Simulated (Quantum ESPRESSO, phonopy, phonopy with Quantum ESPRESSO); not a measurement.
Records of electronic-structure calculations.

## Grüneisen parameters and expansion of AlP (F-43m)

The structure is cubic, space group F-43m (No. 216). Conventional cell: a = 5.433 Å, b = 5.433 Å, c = 5.433 Å, α = 90.00°, β = 90.00°, γ = 90.00°. Al has 4 P at 2.35 Å nearest. P has 4 Al at 2.35 Å nearest. Farther neighbours are not listed.

```yaml
method: DFT LDA, scalar-relativistic, plane waves, GBRV ultrasoft pseudopotentials
program: Quantum ESPRESSO 7.5, phonopy with Quantum ESPRESSO 4.10.0 / 7.5 and phonopy 4.10.0
settings_of_one_run: cutoff 40 Ry, 6×6×6 k-mesh, fixed occupations, 3×3×3 supercell, supercell k mesh 2×2×2, displacement 0.02 Å
notes: The database entry behind the starting cell differs from later determinations by our own check (0.1 to 0.3 % short, probably kX units). The supercell is 9.6 Å across at its narrowest and was not tested against a larger one: only its own wavevectors are exact, and acoustic branches between them, with the entropy at low temperature, can be off.
volume_expansion_coefficient_at_300_k: 8.06 1e-6/K
isothermal_bulk_modulus_at_300_k: 86.85 GPa
c_p_at_300_k: 20.59 J/mol-atom/K
grueneisen_parameter_at_300_k: 0.413
mean_mode_grueneisen_parameter_at_300_k: 0.403
```

Near room temperature AlP expands by 8.06 × 10⁻⁶/K in volume by LDA, with C_P = 20.6 J/(mol K) per mole of atoms and B_T = 86.8 GPa. At low temperature the volume shrinks on warming, because modes with negative Grüneisen parameters outweigh the rest; the coefficient turns positive near 140 K.

Measured cost of this study's runs, whether or not they are used above (LDA, AlP, cutoff 40 Ry), on shared hosts:

| program | run | atoms | k-mesh | supercell | hardware | runs | wall time |
| --- | --- | --- | --- | --- | --- | --- | --- |
| Quantum ESPRESSO's pw.x | SCF | 2 | 6×6×6 | – | 8 MPI ranks of Arm Neoverse V1 | 1 | 1.3 s |
| Quantum ESPRESSO's pw.x | cell relaxation | 2 | 6×6×6 | – | 8 MPI ranks of Arm Neoverse V1 | 1 | 3.5 s |
| Quantum ESPRESSO's pw.x | SCF | 2 | 8×8×8 | – | 8 MPI ranks of Arm Neoverse V1 | 6 | 1.9 to 2.4 s each |
| Quantum ESPRESSO's ph.x | phonons by linear response | 2 | 8×8×8 | – | 8 MPI ranks of Arm Neoverse V1 | 6 | 17 to 19 s each |
| Quantum ESPRESSO's pw.x | SCF | 54 in the unit cell | 2×2×2 | 3×3×3 | 4 MPI ranks of Arm Neoverse V1 | 7 | 12 to 13 min each |

Each time is that of one step. Some steps read the files of earlier runs, which need not all be listed here.

[Logs are printed without paths, hosts, clocks, repeated set-up lines and the standing remarks that a program may print on its own settings, such as how far it seeks lower states.]

[Hosts, paths, dates, database ids (printed as entryN), source tags and the programs' standing remarks are cut or masked in the printed files.]

[A step with changed settings may run another functional than the one named; its input shows which.]
